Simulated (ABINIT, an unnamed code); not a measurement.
# CdS (Hawleyite): response to strain, field and displacements

How stiff is CdS (Hawleyite), and how do its ions respond?

Program: ABINIT 10.8.3. Level of theory: DFT LDA, scalar-relativistic, plane waves, PseudoDojo norm-conserving pseudopotentials. Results are calculated unless marked as measured.

### Step 1. Set-up

The structure is cubic, space group F-43m (No. 216). The conventional cell has a = 5.833 Å, b = 5.833 Å, c = 5.833 Å, α = 90.00°, β = 90.00°, γ = 90.00°. Nearest to Cd lie 4 S at 2.53 Å. Nearest to S lie 4 Cd at 2.53 Å. Farther neighbours and most contacts between anions are not listed.

Structure file:

```cif
data_structure
_symmetry_space_group_name_H-M 'F-43m'
_symmetry_Int_Tables_number 216
_cell_length_a 5.8330
_cell_length_b 5.8330
_cell_length_c 5.8330
_cell_angle_alpha 90.000
_cell_angle_beta 90.000
_cell_angle_gamma 90.000
_cell_volume 198.46
loop_
_atom_site_label
_atom_site_type_symbol
_atom_site_symmetry_multiplicity
_atom_site_Wyckoff_symbol
_atom_site_fract_x
_atom_site_fract_y
_atom_site_fract_z
_atom_site_occupancy
Cd1 Cd 4 a 0.00000 0.00000 0.00000 1
S1 S 4 d 0.25000 0.25000 0.75000 1
```

### Step 2. A first look

A first run with smearing and empty bands tells whether the crystal has a gap, which decides between fixed occupations and smearing later on.

The input, probe.abi:

```
# ground state
tolvrs 1.0d-08
prtden 1
prtwf 1

# basis, mesh and filling
ecut 57.0
ecutsm 3.0
ngkpt 6 6 6
nshiftk 1
shiftk 0.0 0.0 0.0
istwfk *1
occopt 7
tsmear 0.005
nband 20
nstep 100
diemac 9.0
prtebands 0
prtgsr 0
useylm 1

# cell and atoms
acell 3*1.0 Angstrom
rprim 
    -2.9165 0.0 2.9165
    0.0 2.9165 2.9165
    -2.9165 2.9165 0.0
ntypat 2
znucl 48 16
natom 2
typat 1 2
xred 
    0.0 0.0 0.0
    0.25 0.25 0.25
pp_dirpath "./pseudo"
pseudos "Cd.upf, S.upf"
```

On the command line:

```sh
$ OMP_NUM_THREADS=1 mpirun -n 16 abinit probe.abi > probe.log
```

Numbers of over 12 decimals in the logs are rounded to 6 here.

probe.abo, the main output file:

```text
[banners, grids, parts of the stress and lines that vanish by symmetry left out]
- input  file    -> probe.abi
- output file    -> probe.abo
- root for input  files -> probei
[...]
Symmetries : space group F-4 3 m (#216); Bravais cF (face-center cubic)
[...]
mpw =        6934          nfft =      157464          nkpt =          16
[...]
== DATASET  1 ==================================================================
[...]
cutoff_energies: {ecut:  57.0, pawecutdg:  -1.0, }
[...]
ETOT  1  -183.71271383911    -1.837E+02 5.379E+00 8.807E+03
 ETOT  2  -184.77163605945    -1.059E+00 6.356E-01 1.800E+04
 ETOT  3  -186.19867579472    -1.427E+00 1.676E-02 2.184E+03
 ETOT  4  -186.31441149758    -1.157E-01 3.293E-02 8.944E+02
 ETOT  5  -186.37237959575    -5.797E-02 5.507E-02 1.853E+02
[...]
ETOT 10  -186.38888432655    -1.003E-08 5.346E-05 9.320E-07
 ETOT 11  -186.38888432665    -1.081E-10 3.104E-04 4.365E-09
 At SCF step   11       vres2   =  4.37E-09 < tolvrs=  1.00E-08 =>converged.
[...]
sigma(1 1)=  8.16555533E-05  sigma(3 2)=  0.00000000E+00
  sigma(2 2)=  8.16555533E-05  sigma(3 1)=  0.00000000E+00
  sigma(3 3)=  8.16555533E-05  sigma(2 1)=  0.00000000E+00
[...]
convergence: {deltae: -1.081E-10, res2:  4.365E-09, residm:  3.104E-04, diffor: null, }
etotal    :  -1.86388884E+02
[...]
sigma(1 1)=  8.16555533E-05  sigma(3 2)=  0.00000000E+00
  sigma(2 2)=  8.16555533E-05  sigma(3 1)=  0.00000000E+00
  sigma(3 3)=  8.16555533E-05  sigma(2 1)=  0.00000000E+00
[...]
- sigma(1 1)=  2.40238932E+00  sigma(3 2)=  0.00000000E+00
- sigma(2 2)=  2.40238932E+00  sigma(3 1)=  0.00000000E+00
- sigma(3 3)=  2.40238932E+00  sigma(2 1)=  0.00000000E+00
[...]
fcart      9.5421958588E-32 -9.5421958588E-32  2.8626587576E-31
           strten      8.1655553337E-05  8.1655553337E-05  8.1655553337E-05
================================================================================

[key lines of the parts left out:]
pressure_GPa:  -2.4024E+00
```

Run time: 7 s. Hardware: 16 MPI ranks of Arm Neoverse V2, shared host.

Numbers from this step:

| Quantity | Value |
| --- | --- |
| volume per atom | 24.81 Å³ |
| pressure | -2.402 GPa |
| gap on the k-mesh | 0.8602 eV |

A gap of 0.86 eV opens on this mesh, so the crystal is taken as an insulator.

### Step 3. Relaxation

The harmonic expansion needs vanishing forces, and a free crystal bears no stress, so cell and atoms are brought to rest. Stress is more sensitive to the basis than forces are: the last 3 Ha under the cutoff are smoothed with ecutsm.

The input, relax.abi:

```
# relaxation
ionmov 2
optcell 2
dilatmx 1.08
ntime 40
tolmxf 1.0d-05
tolvrs 1.0d-14
prtwf 0
prtden 0
chksymtnons 0

# basis, mesh and filling
ecut 57.0
ecutsm 3.0
ngkpt 8 8 8
nshiftk 1
shiftk 0.0 0.0 0.0
istwfk *1
occopt 1
nband 13
nstep 100
diemac 9.0
prtebands 0
prtgsr 0
useylm 1

# cell and atoms
acell 3*1.0 Angstrom
rprim 
    -2.9165 0.0 2.9165
    0.0 2.9165 2.9165
    -2.9165 2.9165 0.0
ntypat 2
znucl 48 16
natom 2
typat 1 2
xred 
    0.0 0.0 0.0
    0.25 0.25 0.25
pp_dirpath "./pseudo"
pseudos "Cd.upf, S.upf"
```

On the command line:

```sh
$ OMP_NUM_THREADS=1 mpirun -n 16 abinit relax.abi > relax.log
```

relax.abo, the main output file:

```text
[banners, grids, parts of the stress and lines that vanish by symmetry left out]
- input  file    -> relax.abi
- output file    -> relax.abo
- root for input  files -> relaxi
[...]
Symmetries : space group F-4 3 m (#216); Bravais cF (face-center cubic)
[...]
mpw =        8705          nfft =      216000          nkpt =          29
[...]
== DATASET  1 ==================================================================
[...]
-    --> not optimal distribution: autoparal keyword recommended in input file <--
[...]
cutoff_energies: {ecut:  57.0, pawecutdg:  -1.0, }
[...]
ETOT  1  -175.25196444752    -1.753E+02 4.720E+00 8.693E+04
 ETOT  2  -177.42416992847    -2.172E+00 3.398E+00 1.669E+05
 ETOT  3  -184.92178131523    -7.498E+00 1.019E+00 2.597E+04
 ETOT  4  -185.89519087801    -9.734E-01 1.327E-01 9.925E+03
 ETOT  5  -186.12436775060    -2.292E-01 2.120E-02 5.009E+03
[...]
At SCF step   47       vres2   =  8.42E-16 < tolvrs=  1.00E-14 =>converged.
[...]
sigma(1 1)=  8.19369882E-05  sigma(3 2)=  0.00000000E+00
  sigma(2 2)=  8.19369882E-05  sigma(3 1)=  0.00000000E+00
  sigma(3 3)=  8.19369882E-05  sigma(2 1)=  0.00000000E+00
[...]
convergence: {deltae: -4.690E-12, res2:  8.421E-16, residm:  8.387E-15, diffor: null, }
etotal    :  -1.86388989E+02
[...]
ETOT  1  -186.38436631699    -1.864E+02 2.271E+00 1.011E+02
[...]
At SCF step   14       vres2   =  5.83E-15 < tolvrs=  1.00E-14 =>converged.
[...]
sigma(1 1)=  6.74559985E-05  sigma(3 2)=  0.00000000E+00
  sigma(2 2)=  6.74559985E-05  sigma(3 1)=  0.00000000E+00
  sigma(3 3)=  6.74559985E-05  sigma(2 1)=  0.00000000E+00
[...]
convergence: {deltae: -1.978E-11, res2:  5.827E-15, residm:  4.390E-15, diffor: null, }
etotal    :  -1.86389174E+02
[...]
ETOT  1  -186.30473709030    -1.863E+02 6.943E-02 1.891E+03
[...]
At SCF step   16       vres2   =  1.87E-15 < tolvrs=  1.00E-14 =>converged.
[...]
sigma(1 1)= -4.38056826E-06  sigma(3 2)=  0.00000000E+00
  sigma(2 2)= -4.38056826E-06  sigma(3 1)=  0.00000000E+00
  sigma(3 3)= -4.38056826E-06  sigma(2 1)=  0.00000000E+00
[...]
convergence: {deltae: -1.245E-11, res2:  1.872E-15, residm:  3.206E-15, diffor: null, }
etotal    :  -1.86389529E+02
[...]
ETOT  1  -186.38916989700    -1.864E+02 8.760E-07 7.517E+00
[...]
At SCF step   13       vres2   =  5.18E-15 < tolvrs=  1.00E-14 =>converged.
[...]
sigma(1 1)=  2.05443174E-07  sigma(3 2)=  0.00000000E+00
  sigma(2 2)=  2.05443174E-07  sigma(3 1)=  0.00000000E+00
  sigma(3 3)=  2.05443174E-07  sigma(2 1)=  0.00000000E+00
[...]
convergence: {deltae:  1.165E-12, res2:  5.175E-15, residm:  1.343E-15, diffor: null, }
etotal    :  -1.86389530E+02
[...]
ETOT  1  -186.38952916539    -1.864E+02 1.914E-09 1.500E-02
[...]
ETOT 10  -186.38952988036    -1.282E-11 2.314E-15 3.056E-14
 ETOT 11  -186.38952988036    -8.754E-12 1.348E-16 7.170E-16
 At SCF step   11       vres2   =  7.17E-16 < tolvrs=  1.00E-14 =>converged.
[...]
sigma(1 1)=  5.63263517E-10  sigma(3 2)=  0.00000000E+00
  sigma(2 2)=  5.63263516E-10  sigma(3 1)=  0.00000000E+00
  sigma(3 3)=  5.63263517E-10  sigma(2 1)=  0.00000000E+00
[...]
convergence: {deltae: -8.754E-12, res2:  7.170E-16, residm:  1.348E-16, diffor: null, }
etotal    :  -1.86389530E+02
[...]
At Broyd/MD step   5, gradients are converged :
[...]
sigma(1 1)=  5.63263517E-10  sigma(3 2)=  0.00000000E+00
  sigma(2 2)=  5.63263516E-10  sigma(3 1)=  0.00000000E+00
  sigma(3 3)=  5.63263517E-10  sigma(2 1)=  0.00000000E+00
[...]
- sigma(1 1)=  1.65717848E-05  sigma(3 2)=  0.00000000E+00
- sigma(2 2)=  1.65717848E-05  sigma(3 1)=  0.00000000E+00
- sigma(3 3)=  1.65717848E-05  sigma(2 1)=  0.00000000E+00
[...]
fcart     -5.7997126849E-31 -1.9332375616E-31 -1.9332375616E-31
           strten      5.6326351743E-10  5.6326351569E-10  5.6326351743E-10
================================================================================

[key lines of the parts left out:]
pressure_GPa:  -1.6572E-05
Total energy (etotal) [Ha]= -1.86389529880364E+02
```

Run time: 70 s. Hardware: 16 MPI ranks.

Relaxation path:

```
step  energy less that of the first step (eV)  largest force (eV/Å)  volume (Å³)
   1                                   0.0000                0.0000        49.62
   2                                  -0.0050                0.0000        49.25
   3                                  -0.0147                0.0000        47.64
   4                                  -0.0147                0.0000        47.73
   5                                  -0.0147                0.0000        47.73
```

```csv
"conventional cell, symmetrised",before,after,change
a (Å),5.833,5.758,-1.3 %
b (Å),5.833,5.758,-1.3 %
c (Å),5.833,5.758,-1.3 %
volume (Å³/atom),24.81,23.87,-3.8 %
```

The relaxed structure:

```cif
data_structure
_symmetry_space_group_name_H-M 'P 1'
_symmetry_Int_Tables_number 1
_cell_length_a 4.0716
_cell_length_b 4.0716
_cell_length_c 4.0716
_cell_angle_alpha 60.000
_cell_angle_beta 60.000
_cell_angle_gamma 60.000
_cell_volume 47.73
loop_
_atom_site_label
_atom_site_type_symbol
_atom_site_fract_x
_atom_site_fract_y
_atom_site_fract_z
_atom_site_occupancy
Cd1 Cd 0.00000 0.00000 0.00000 1
S2 S 0.25000 0.25000 0.25000 1
```

This step gave:

```
volume per atom : 23.87 Å³
pressure        : -1.66e-5 GPa
```

The volume changes by -3.8 % in this run and stands -3.8 % from the first cell.

### Step 4. Ground state

The response is built on these wavefunctions, so the potential is converged far more tightly than an energy would need. The mesh is shifted off Γ, since shifted meshes converge sums over the zone faster. ecutsm smooths the kinetic energy at the cutoff, which the strain response needs since the basis changes with the cell.

The input, gs.abi:

```
# ground state
tolvrs 1.0d-16
prtden 1
prtwf 1

# basis, mesh and filling
ecut 57.0
ecutsm 3.0
ngkpt 6 6 6
nshiftk 4
shiftk 
    0.5 0.5 0.5
    0.5 0.0 0.0
    0.0 0.5 0.0
    0.0 0.0 0.5
istwfk *1
occopt 1
nband 13
nstep 100
diemac 9.0
prtebands 0
prtgsr 0
useylm 1

# cell and atoms
acell 3*1.0 Angstrom
rprim 
    -2.879088922 0.0 2.879088922
    0.0 2.879088922 2.879088922
    -2.879088922 2.879088922 0.0
ntypat 2
znucl 48 16
natom 2
typat 1 2
xred 
    0.0 0.0 0.0
    0.25 0.25 0.25
pp_dirpath "./pseudo"
pseudos "Cd.upf, S.upf"
```

On the command line:

```sh
$ OMP_NUM_THREADS=1 mpirun -n 16 abinit gs.abi > gs.log
```

gs.abo, the main output file:

```text
[banners, grids, parts of the stress and lines that vanish by symmetry left out]
- input  file    -> gs.abi
- output file    -> gs.abo
- root for input  files -> gsi
[...]
Symmetries : space group F-4 3 m (#216); Bravais cF (face-center cubic)
[...]
mpw =        6644          nfft =      157464          nkpt =          28
[...]
== DATASET  1 ==================================================================
[...]
-    --> not optimal distribution: autoparal keyword recommended in input file <--
[...]
cutoff_energies: {ecut:  57.0, pawecutdg:  -1.0, }
[...]
ETOT  1  -176.64939475065    -1.766E+02 5.044E+00 5.475E+04
 ETOT  2  -178.62323587699    -1.974E+00 2.734E+00 1.065E+05
 ETOT  3  -185.17228297632    -6.549E+00 7.662E-01 1.616E+04
 ETOT  4  -185.94420928457    -7.719E-01 4.373E-02 6.645E+03
 ETOT  5  -186.17881055577    -2.346E-01 1.405E-02 2.974E+03
[...]
ETOT 30  -186.38954811773     1.845E-11 4.784E-15 1.150E-16
 ETOT 31  -186.38954811775    -1.927E-11 2.715E-15 2.251E-18
 At SCF step   31       vres2   =  2.25E-18 < tolvrs=  1.00E-16 =>converged.
[...]
sigma(1 1)= -2.07280179E-08  sigma(3 2)=  0.00000000E+00
  sigma(2 2)= -2.07280179E-08  sigma(3 1)=  0.00000000E+00
  sigma(3 3)= -2.07280179E-08  sigma(2 1)=  0.00000000E+00
[...]
convergence: {deltae: -1.927E-11, res2:  2.251E-18, residm:  2.715E-15, diffor: null, }
etotal    :  -1.86389548E+02
[...]
sigma(1 1)= -2.07280179E-08  sigma(3 2)=  0.00000000E+00
  sigma(2 2)= -2.07280179E-08  sigma(3 1)=  0.00000000E+00
  sigma(3 3)= -2.07280179E-08  sigma(2 1)=  0.00000000E+00
[...]
- sigma(1 1)= -6.09839341E-04  sigma(3 2)=  0.00000000E+00
- sigma(2 2)= -6.09839341E-04  sigma(3 1)=  0.00000000E+00
- sigma(3 3)= -6.09839341E-04  sigma(2 1)=  0.00000000E+00
[...]
fcart     -0.0000000000E+00 -0.0000000000E+00 -0.0000000000E+00
           strten     -2.0728017880E-08 -2.0728017880E-08 -2.0728017880E-08
================================================================================

[key lines of the parts left out:]
pressure_GPa:   6.0984E-04
```

The job ended after 17 s (16 MPI ranks).

Read from the output:

| Property | Result |
| --- | --- |
| pressure | 6.10e-4 GPa |

The cell stands at 6.1e-4 GPa, close enough for phonons.

### Step 5. Empty bands

Empty bands on the ground state's density check that the gap assumed so far is there in this cell.

The input, gap.abi:

```
# empty bands on the ground state's density
iscf -2
getden_filepath "gso_DEN"
tolwfr 1.0d-12
nbdbuf 2
prtwf 0

# basis, mesh and filling
ecut 57.0
ecutsm 3.0
ngkpt 8 8 8
nshiftk 1
shiftk 0.0 0.0 0.0
istwfk *1
occopt 1
nband 17
nstep 100
diemac 9.0
prtebands 0
prtgsr 0
useylm 1

# cell and atoms
acell 3*1.0 Angstrom
rprim 
    -2.879088922 0.0 2.879088922
    0.0 2.879088922 2.879088922
    -2.879088922 2.879088922 0.0
ntypat 2
znucl 48 16
natom 2
typat 1 2
xred 
    0.0 0.0 0.0
    0.25 0.25 0.25
pp_dirpath "./pseudo"
pseudos "Cd.upf, S.upf"
```

On the command line:

```sh
$ OMP_NUM_THREADS=1 mpirun -n 16 abinit gap.abi > gap.log
```

gap.abo, the main output file:

```text
[banners, grids, parts of the stress and lines that vanish by symmetry left out]
- input  file    -> gap.abi
- output file    -> gap.abo
- root for input  files -> gapi
[...]
Symmetries : space group F-4 3 m (#216); Bravais cF (face-center cubic)
[...]
mpw =        6652          nfft =      157464          nkpt =          29
[...]
== DATASET  1 ==================================================================
[...]
-    --> not optimal distribution: autoparal keyword recommended in input file <--
[...]
cutoff_energies: {ecut:  57.0, pawecutdg:  -1.0, }
[...]
-outvars: echo values of variables after computation
            acell      1.8897261259E+00  1.8897261259E+00  1.8897261259E+00 Bohr
================================================================================
```

Elapsed: 6.9 s, on 16 MPI ranks; 1.8 min of CPU time.

This step gave:

```
gap on the k-mesh : 0.9440 eV
```

In this cell the gap on the mesh is 0.94 eV, direct, so fixed occupations hold.

[end of part 1 of 3]

[Host names and launcher messages were left out of these logs when they were recorded.]

[Logs are printed without paths, hosts, clocks, repeated set-up lines and the standing remarks that a program may print on its own settings, such as how far it seeks lower states.]

[Hosts, paths, dates, database ids (printed as entryN), source tags and the programs' standing remarks are cut or masked in the printed files.]
